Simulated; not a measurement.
# Collinear magnetic orders of FeSb2

A self-consistent run ends on one state, which hangs on the start. Several orders of FeSb2 are therefore started and their energies compared.

Method: PBE; plane-wave spin-polarised DFT, collinear, PAW, self-consistent single point; PAW set soft_1.

## 1. Starting point

Symmetry: Pnnm, No. 58, orthorhombic system. Conventional cell: a = 5.823 Å, b = 6.523 Å, c = 3.194 Å, α = 90.00°, β = 90.00°, γ = 90.00°. Nearest to Fe lie 6 Sb at 2.57 to 2.59 Å. Sb has 3 Fe at 2.57 to 2.59 Å nearest. Farther neighbours are not listed.

## 2. Start 1: ferro ++

A self-consistent run from these starting moments shows which magnetic state they lead to.

All moments start parallel, the simplest order.

input.yaml reads:

```yaml
crystal:
  lattice:
    - [5.823, 0.0, 0.0]
    - [0.0, 6.523, 0.0]
    - [0.0, 0.0, 3.194]
  atoms:
    - { symbol: Fe, position: [0.0, 0.0, 0.0], spin: 2.8 }
    - { symbol: Fe, position: [0.5, 0.5, 0.5], spin: 2.8 }
    - { symbol: Sb, position: [0.1882, 0.6437, 0.0] }
    - { symbol: Sb, position: [0.8118, 0.3563, 0.0] }
    - { symbol: Sb, position: [0.6882, 0.8563, 0.5] }
    - { symbol: Sb, position: [0.3118, 0.1437, 0.5] }
magnetization:
  spin_polarized: true
kpoints:
  mp_grid: { grid: [6, 6, 10] }
hamiltonian:
  xc: pbe
  pseudopotentials: { kind: paw, paw: { folder: soft_1 } }
scf:
  occupations: { method: fermi_dirac, width: 0.05 }
  lower_state_search: "off"
checkpoint:
  write: ground.run
  compress: false
  write_wavefunctions: false
  write_every: 100000
```

The run is started by

```
$ dft run input.yaml --threads 8 --pin off --max-ram 15360MiB --backend cpu --events-out ev --progress --plain --runs-dir out
```

Numbers of over 12 decimals in the logs are rounded to 6 here.

What it wrote:

```text
Engine: dft, aarch64-unknown-linux-gnu
Pseudopotentials: kind: paw
Pseudopotential: Fe, paw, valence charge 16, recommended cutoff 420 eV (normal), soft_1/Fe.paw
Pseudopotential: Sb, paw, valence charge 15, recommended cutoff 420 eV (normal), soft_1/Sb.paw
Functional definition: PBE
  parameter kappa = 0.804
  parameter beta = 0.066725
  exchange = pbe_x(kappa = kappa, mu = beta*pi^2/3)
  correlation = pbe_c(beta = beta)
Crystal: 6 atoms, lattice volume = 121.319 Å³
Basis set: ecut = 420 eV, 2381 PW (Γ)
Bands: 59, of which v1, the nominal top of the filled ones, is band 46 counted from 1 (45 counted from 0)
Symmetry: 8 space group operations
Space group: Pnnm (ITA 58), of the structure as read, at distance tolerance 5.0e-5 Å
Magnetic group: BNS 58.393 (UNI 491), of the structure as read, at distance tolerance 5.0e-5 Å
k-points: 96 of 360
Non-local potential: Fe, projectors of the file, l = 0: 3, l = 1: 2, l = 2: 3, l = 3: 1
Non-local potential: Sb, projectors of the file, l = 0: 2, l = 1: 2, l = 2: 2, l = 3: 1
PAW form: soft (Blöchl's): semilocal exchange-correlation on the pseudo side does not see the compensation charge
PAW one-centre angular grid: Fe, 590 points (default); XC on 64 Gauss nodes
PAW one-centre angular grid: Sb, 590 points (default); XC on 64 Gauss nodes
Initial density: superposition of atomic densities (chi_scale 0.1, normalization cell)
Starting moments: Σ|m| = 5.6 μB on 2 of 6 sites
Initial wavefunctions: pseudopotential atomic-orbital guess
Functional: x = pbe(κ = 0.804, μ = 0.219515), c = pbe(β = 0.066725)
SCF iter   1: F=—  HF=-34903.070654 eV  |F-HF|=—  |Δ(HF+E_count)|=         —  Δρ=1.66e-1 (↑2.47e-2 ↓1.66e-1)  dr2=5.25e1  dr2_m=7.69e0  M=1.537 μB ∫|m|=2.398 μB  β_m=0.30  ethr=3.10e-3  ⟨swp⟩=6.9  Hψ=44211  notcnv=0  defer=75
preconditioner: auto → Kerker (q_TF=auto, 2.605 Å⁻¹)  [metal: Δε(μ)=0.003 eV  Ē_g=20.724 eV  σ=0.050 eV  W_gap=0.02  n_scr=38 (ndim 8)  ℏωp=29.4 eV  f_vac=0.000  D(μ)=3.22/eV (n_scr^D=14)]
spin=Collinear: Kerker preconditioning applied to the charge; magnetization (m = ρ↑ − ρ↓) channel mixes plain (no charge-response kernel on spin).
SCF iter   2: F=—  HF=-34901.453946 eV  |F-HF|=—  |Δ(HF+E_count)|=    1.62e0  Δρ=1.01e-1 (↑1.01e-1 ↓3.73e-2)  dr2=1.52e1  dr2_m=1.41e0  M=2.426 μB ∫|m|=3.803 μB  β_m=0.30  ethr=3.10e-3  ⟨swp⟩=3.1  Hψ=25377  notcnv=0  defer=902
SCF iter   3: F=—  HF=-34899.709364 eV  |F-HF|=—  |Δ(HF+E_count)|=    1.74e0  Δρ=3.87e-2 (↑3.64e-2 ↓3.87e-2)  dr2=2.74e0  dr2_m=1.31e0  M=1.948 μB ∫|m|=3.228 μB  β_m=0.30  ethr=3.10e-3  ⟨swp⟩=2.7  Hψ=23775  notcnv=0  defer=881
SCF iter   4: F=—  HF=-34899.328489 eV  |F-HF|=—  |Δ(HF+E_count)|=   3.81e-1  Δρ=2.49e-2 (↑1.41e-2 ↓2.49e-2)  dr2=1.33e-1  dr2_m=3.82e-1  M=2.096 μB ∫|m|=3.440 μB  β_m=1.00  ethr=2.98e-3  ⟨swp⟩=2.9  Hψ=23644  notcnv=0  defer=897
SCF iter   5: F=—  HF=-34899.264521 eV  |F-HF|=—  |Δ(HF+E_count)|=   6.40e-2  Δρ=1.00e-2 (↑1.00e-2 ↓4.08e-3)  dr2=2.42e-1  dr2_m=1.40e-2  M=1.982 μB ∫|m|=3.337 μB  β_m=0.30  ethr=1.44e-4  ⟨swp⟩=2.6  Hψ=21678  notcnv=0  defer=893
SCF iter   6: F=—  HF=-34899.262886 eV  |F-HF|=—  |Δ(HF+E_count)|=   1.64e-3  Δρ=8.59e-3 (↑2.59e-3 ↓8.59e-3)  dr2=4.24e-2  dr2_m=3.31e-2  M=1.894 μB ∫|m|=3.178 μB  β_m=0.30  ethr=1.44e-4  ⟨swp⟩=2.8  Hψ=19160  notcnv=0  defer=889
Mixer restart at iter 6: flushing history
spin-set hold released at iteration 6 (site moments contracting): the magnetisation degrees of freedom join the quasi-Newton model from the next iteration; the mixer history was flushed
SCF iter   7: F=—  HF=-34899.284804 eV  |F-HF|=—  |Δ(HF+E_count)|=   2.19e-2  Δρ=5.98e-3 (↑5.98e-3 ↓4.78e-3)  dr2=4.17e-3  dr2_m=3.17e-2  M=1.877 μB ∫|m|=3.105 μB  β_m=0.65  ethr=4.61e-5  ⟨swp⟩=2.0  Hψ=15155  notcnv=0  defer=880
SCF iter   8: F=—  HF=-34899.341762 eV  |F-HF|=—  |Δ(HF+E_count)|=   5.70e-2  Δρ=1.46e-2 (↑2.48e-3 ↓1.46e-2)  dr2=3.61e-1  dr2_m=4.24e-2  M=1.780 μB ∫|m|=2.844 μB  β_m=0.58  ethr=4.54e-6  ⟨swp⟩=2.6  Hψ=21827  notcnv=0  defer=880
SCF iter   9: F=—  HF=-34899.331980 eV  |F-HF|=—  |Δ(HF+E_count)|=   9.78e-3  Δρ=4.68e-3 (↑4.68e-3 ↓1.51e-3)  dr2=1.04e-2  dr2_m=1.02e-2  M=1.706 μB ∫|m|=2.567 μB  β_m=0.82  ethr=4.54e-6  ⟨swp⟩=2.5  Hψ=22781  notcnv=0  defer=880
[...]
SCF iter  38: F=—  HF=-34899.351642 eV  |F-HF|=—  |Δ(HF+E_count)|=   7.70e-3  Δρ=6.99e-3 (↑5.97e-3 ↓6.99e-3)  dr2=8.21e-2  dr2_m=1.80e-2  M=0.283 μB ∫|m|=0.641 μB  ethr=3.93e-8  ⟨swp⟩=1.8  Hψ=45310  notcnv=0
Mixer restart at iter 38: flushing history
iteration 38: the SCF's residuals had fallen too slowly under its mixing. It goes on by minimising its free energy, and can end on another state than longer mixing would; under `scf.algorithm: density_mixing` no SCF does so, but by `scf.convergence.dm_fallback`
SCF iter  39: F=—  HF=-34899.361140 eV  |F-HF|=—  |Δ(HF+E_count)|=   9.50e-3  Δρ=2.76e-3 (↑2.76e-3 ↓2.01e-3)  dr2=1.18e-3  dr2_m=6.01e-3  M=0.200 μB ∫|m|=0.458 μB  ethr=3.93e-8  ⟨swp⟩=7.8  Hψ=81196  notcnv=0
SCF iter  40: F=—  HF=-34899.368658 eV  |F-HF|=—  |Δ(HF+E_count)|=   7.52e-3  Δρ=4.86e-4 (↑1.64e-4 ↓4.86e-4)  dr2=3.47e-4  dr2_m=7.05e-5  M=-0.013 μB ∫|m|=0.037 μB  ethr=3.93e-8  ⟨swp⟩=5.5  Hψ=65354  notcnv=0
SCF iter  41: F=—  HF=-34899.368738 eV  |F-HF|=—  |Δ(HF+E_count)|=   7.93e-5  Δρ=6.86e-5 (↑3.59e-5 ↓6.86e-5)  dr2=8.37e-6  dr2_m=5.97e-7  M=-0.001 μB ∫|m|=0.004 μB  ethr=3.93e-8  ⟨swp⟩=3.9  Hψ=40968  notcnv=0
SCF iter  42: F=—  HF=-34899.368737 eV  |F-HF|=—  |Δ(HF+E_count)|=   4.25e-7  Δρ=1.83e-5 (↑1.83e-5 ↓1.27e-5)  dr2=1.57e-7  dr2_m=1.88e-7  M=-0.001 μB ∫|m|=0.002 μB  ethr=9.10e-9  ⟨swp⟩=2.0  Hψ=27511  notcnv=0
SCF iter  43: F=—  HF=-34899.368737 eV  |F-HF|=—  |Δ(HF+E_count)|=   2.18e-7  Δρ=4.69e-6 (↑3.72e-6 ↓4.69e-6)  dr2=1.34e-8  dr2_m=1.35e-8  M=-0.000 μB ∫|m|=0.001 μB  ethr=1.09e-10  ⟨swp⟩=1.3  Hψ=33408  notcnv=0
SCF iter  44: F=—  HF=-34899.368737 eV  |F-HF|=—  |Δ(HF+E_count)|=   6.02e-9  Δρ=2.40e-6 (↑2.40e-6 ↓2.17e-6)  dr2=1.23e-9  dr2_m=4.91e-9  M=-0.000 μB ∫|m|=0.000 μB  ethr=1.46e-11  ⟨swp⟩=1.0  Hψ=32106  notcnv=0
SCF iter  45: F=-34899.368737 eV  HF=-34899.368737 eV  |F-HF|=4.37e-11  |Δ(HF+E_count)|=   5.41e-9  Δρ=3.17e-7 (↑3.17e-7 ↓2.18e-7)  dr2=9.48e-11  dr2_m=5.37e-11  M=-0.000 μB ∫|m|=0.000 μB  ethr=1.34e-12  ⟨swp⟩=1.0  Hψ=32434  notcnv=0
SCF iter  46: F=-34899.368737 eV  HF=-34899.368737 eV  |F-HF|=5.82e-11  |Δ(HF+E_count)|=    0.00e0  Δρ=3.17e-7 (↑3.17e-7 ↓2.18e-7)  dr2=9.48e-11  dr2_m=5.37e-11  M=-0.000 μB ∫|m|=0.000 μB  ethr=1.00e-12  ⟨swp⟩=1.0  Hψ=32440  notcnv=0
WARN: the starting moments were not kept: the SCF closed with an absolute magnetisation of 5.0e-5 μB, where they sum to 5.6 μB in size (2 sites). That is at most 0.1 of that sum. Measured as dr2_m measures the in/out step, that magnetisation stands 1.3e-9 eV from none, at or under the dr2_threshold of 1.0e-7 eV: it is no larger than a step whose dr2_m would equal this threshold. The system may hold no moment; this SC [...]
SCF 1 converged in 46 iterations: F = -34899.368737 eV  dr2 = 9.48e-11
  greatest PAW one-centre occupation: 1.000 electrons in one spin orbital (limit 2), on the Fe atom at site 1 (counted from 0), in its partial waves of l = 1
SCF converged after 46 iterations
Magnetization: -0.0000 μB (46.0000 up, 46.0000 down)
Absolute magnetization: 0.0001 μB (∫|ρ↑−ρ↓|, with the PAW one-centre terms)
Spin contamination: 0.0000 ħ² per cell (⟨S²⟩ above its minimum at these occupations)
Per-site moments (μB) at R_I (Å): [(-1.5220170154112266e-5, 1.059942), (-1.5220170153799e-5, 1.059942), (8.380909045524563e-7, 1.059942), (8.380909046176245e-7, 1.059942), (8.380909046450803e-7, 1.059942), (8.380909047528508e-7, 1.059942)]
Free energy (F): -34899.368737 eV
Harris-Foulkes:  -34899.368737 eV  (|F-HF|=5.82e-11)
Internal energy: -34899.352211 eV  (E = F + TS)
E sigma→0 (E₀):  -34899.360474 eV
Entropy (-TS):   -0.016526 eV (-2.754 meV/atom)
Fermi energy:    13.718279 eV
--- Per-component energies (eV) ---
  E_band       = -990.885870
  E_kinetic    = 1322.844467
  E_local      = -11051.279102  (includes V_loc(G=0)·N_el)
  E_nonlocal   = 2143.465748
  E_hartree    = 4667.965045
  E_xc         = -617.877555
  E_vxc        = -649.721695  (∫ρ·V_xc dr)
  E_paw        = -20946.280082  (= ΣΔE_a)
  E_vpaw       = -2092.124202  (= ΣTr[D̂ρ^β])
  E_aug_tail   = -0.001551  (compensation charges beyond the density's cutoff)
  E_ewald      = -10418.189181
  E_smearing   = -0.016526  (= −TS)
  E_closure    = -0.000000  (closes the sum)
  Σ components = -34899.368737   (vs F -34899.368737, Δ=0.00e0)
--- Band table (eV; the first three rows and the last of 192) ---
  k-point 0 ↑: bands = [... 42 lower, 13.1585, 13.3670, 13.4048, 13.5221, 14.8413, 15.8316, 17.6341, 17.9035, ... 9 higher]
  k-point 1 ↑: bands = [... 42 lower, 13.1431, 13.2723, 13.3485, 13.5053, 14.6593, 15.0419, 17.1703, 17.4546, ... 9 higher]
  k-point 2 ↑: bands = [... 42 lower, 13.0428, 13.0885, 13.1860, 13.4167, 13.8495, 14.9164, 15.4705, 16.1845, ... 9 higher]
  k-point 95 ↓: bands = [... 42 lower, 12.9019, 12.9019, 13.7997, 13.7997, 13.9263, 13.9263, 15.8457, 15.8457, ... 9 higher]
```

Wall time 2 min (8 threads of Arm Neoverse V2, shared host); peak memory 3.5 GiB.

In the SCF lines HF is the Harris–Foulkes energy and dr2 the Hartree energy of the density residual, in eV; the loop may stop once dr2 is under the threshold and the program's other checks hold. Hψ counts applications of the Hamiltonian.

The site moment vanishes on all atoms.

The run ends non-magnetic by the rule used here (no moment over 0.15 μB; the largest is 0.000).

## 3. Start 2: antiferro q=(0,0,1/2) +−+−

Wavevectors q are in fractions of the reciprocal vectors of the first cell as typed.

Now an order with opposed moments, at the same cutoff and smearing.

This order needs a doubled cell of 12 atoms.

input.yaml, the sections that differ from step 2:

```yaml
crystal:
  lattice:
    - [5.823, 0.0, 0.0]
    - [0.0, 6.523, 0.0]
    - [0.0, 0.0, 6.388]
  atoms:
    - { symbol: Fe, position: [0.0, 0.0, 0.0], spin: 2.8 }
    - { symbol: Fe, position: [0.0, 0.0, 0.5], spin: -2.8 }
    - { symbol: Fe, position: [0.5, 0.5, 0.25], spin: 2.8 }
    - { symbol: Fe, position: [0.5, 0.5, 0.75], spin: -2.8 }
    - { symbol: Sb, position: [0.1882, 0.6437, 0.0] }
    - { symbol: Sb, position: [0.1882, 0.6437, 0.5] }
    - { symbol: Sb, position: [0.8118, 0.3563, 0.0] }
    - { symbol: Sb, position: [0.8118, 0.3563, 0.5] }
    - { symbol: Sb, position: [0.6882, 0.8563, 0.25] }
    - { symbol: Sb, position: [0.6882, 0.8563, 0.75] }
    - { symbol: Sb, position: [0.3118, 0.1437, 0.25] }
    - { symbol: Sb, position: [0.3118, 0.1437, 0.75] }
kpoints:
  mp_grid: { grid: [6, 6, 5] }
# magnetization, hamiltonian, scf, checkpoint: as in step 2
```

What it wrote:

```text
[...]
Crystal: 12 atoms, lattice volume = 242.638 Å³
Basis set: ecut = 420 eV, 4743 PW (Γ)
Bands: 118, of which v1, the nominal top of the filled ones, is band 92 counted from 1 (91 counted from 0)
Symmetry: 4 space group operations
[...]
k-points: 48 of 180 (time reversal used)
[...]
Starting moments: Σ|m| = 11.2 μB on 4 of 12 sites
Starting magnetic order: antiferromagnet; a translation exchanges its spin sublattices: spin-degenerate at every k-point
[...]
the translation (0, 0, 0.5) carries every atom to within crystal.symmetry.tolerance of an atom of its element with the starting moment reversed, but both spin channels are solved: the dense FFT box has an odd point count along it
SCF iter   1: F=—  HF=-69806.117093 eV  |F-HF|=—  |Δ(HF+E_count)|=         —  Δρ=1.20e-1 (↑1.20e-1 ↓1.20e-1)  dr2=1.09e2  dr2_m=1.56e1  M=-0.000 μB ∫|m|=4.584 μB  β_m=0.30  ethr=3.10e-3  ⟨swp⟩=5.5  Hψ=41525  notcnv=0  defer=527
[...]
SCF iter  24: F=-69798.763593 eV  HF=-69798.763593 eV  |F-HF|=2.33e-8  |Δ(HF+E_count)|=   2.47e-8  Δρ=1.77e-6 (↑1.77e-6 ↓1.72e-6)  dr2=2.32e-8  dr2_m=1.95e-9  M=-0.000 μB ∫|m|=3.025 μB  ethr=5.43e-11  ⟨swp⟩=1.1  Hψ=22977  notcnv=0
SCF 1 converged in 24 iterations: F = -69798.763593 eV  dr2 = 2.32e-8
[...]
SCF converged after 24 iterations
Magnetization: -0.0000 μB (92.0000 up, 92.0000 down)
Absolute magnetization: 3.0291 μB (∫|ρ↑−ρ↓|, with the PAW one-centre terms)
[...]
Per-site moments (μB) at R_I (Å): [(0.637322, 1.059942), (-0.637341, 1.059942), (0.637322, 1.059942), (-0.637341, 1.059942), (-0.010046, 1.059942), (0.010048, 1.059942), (-0.010046, 1.059942), (0.010048, 1.059942), (-0.010046, 1.059942), (0.010048, 1.059942), (-0.010046, 1.059942), (0.010048, 1.059942)]
Free energy (F): -69798.763593 eV
[...]
Internal energy: -69798.727053 eV  (E = F + TS)
E sigma→0 (E₀):  -69798.745323 eV
Entropy (-TS):   -0.036539 eV (-3.045 meV/atom)
Fermi energy:    13.756973 eV
[...]
```

Wall time 64 s (8 threads); peak memory 2.5 GiB; 8.3 min of CPU time.

Site moment by atom:

```
atom  site moment (μB)
 Fe1             0.637
 Fe2            -0.637
 Fe3             0.637
 Fe4            -0.637
 Sb5            -0.010
 Sb6             0.010
 Sb7            -0.010
 Sb8             0.010
 Sb9            -0.010
Sb10             0.010
Sb11            -0.010
Sb12             0.010
```

The run ends antiferromagnetic, with moments up to 0.637 μB, 2.18 meV an atom below the first run in free energy.

## 4. Order 3, typed as antiferro +−

A self-consistent run from these starting moments shows which magnetic state they lead to.

input.yaml, the sections that differ from step 3:

```yaml
crystal:
  lattice:
    - [5.823, 0.0, 0.0]
    - [0.0, 6.523, 0.0]
    - [0.0, 0.0, 3.194]
  atoms:
    - { symbol: Fe, position: [0.0, 0.0, 0.0], spin: 2.8 }
    - { symbol: Fe, position: [0.5, 0.5, 0.5], spin: -2.8 }
    - { symbol: Sb, position: [0.1882, 0.6437, 0.0] }
    - { symbol: Sb, position: [0.8118, 0.3563, 0.0] }
    - { symbol: Sb, position: [0.6882, 0.8563, 0.5] }
    - { symbol: Sb, position: [0.3118, 0.1437, 0.5] }
kpoints:
  mp_grid: { grid: [6, 6, 10] }
# magnetization, hamiltonian, scf, checkpoint: as in step 3
```

What it wrote:

```text
[...]
Crystal: 6 atoms, lattice volume = 121.319 Å³
Basis set: ecut = 420 eV, 2381 PW (Γ)
Bands: 59, of which v1, the nominal top of the filled ones, is band 46 counted from 1 (45 counted from 0)
Symmetry: 4 space group operations
[...]
k-points: 120 of 360
[...]
Starting moments: Σ|m| = 5.6 μB on 2 of 6 sites
[...]
Per-site moments (μB) at R_I (Å): [(1.235918, 1.059942), (-1.235890, 1.059942), (0.010162, 1.059942), (0.010162, 1.059942), (-0.010162, 1.059942), (-0.010162, 1.059942)]
Free energy (F): -34899.375513 eV
[...]
Internal energy: -34899.330724 eV  (E = F + TS)
E sigma→0 (E₀):  -34899.353119 eV
Entropy (-TS):   -0.044789 eV (-7.465 meV/atom)
Fermi energy:    13.785790 eV
[...]
[key lines of the parts left out:]
SCF converged after 22 iterations
Magnetization: 0.0000 μB (46.0000 up, 46.0000 down)
```

Wall time 23 s (8 threads); peak memory 1.4 GiB; 2.8 min of CPU time.

Site moment by atom:

```
atom  site moment (μB)
 Fe1              1.24
 Fe2             -1.24
 Sb3              0.01
 Sb4              0.01
 Sb5             -0.01
 Sb6             -0.01
```

The run ends antiferromagnetic, with moments up to 1.24 μB, 1.13 meV an atom below the first run in free energy.

(Continued in part 2 of 2.)

[Logs and program files are shortened in this print: banners, set-up blocks, solver, clock and traceback lines can be left out without a mark of their own.]

[Logs are printed without paths, hosts, clocks, repeated set-up lines and the standing remarks that a program may print on its own settings, such as how far it seeks lower states.]

[Hosts, paths, dates, database ids (printed as entryN), source tags and the programs' standing remarks are cut or masked in the printed files.]

[Where a cell is said to come from a database of computed structures, the database is the Materials Project.]
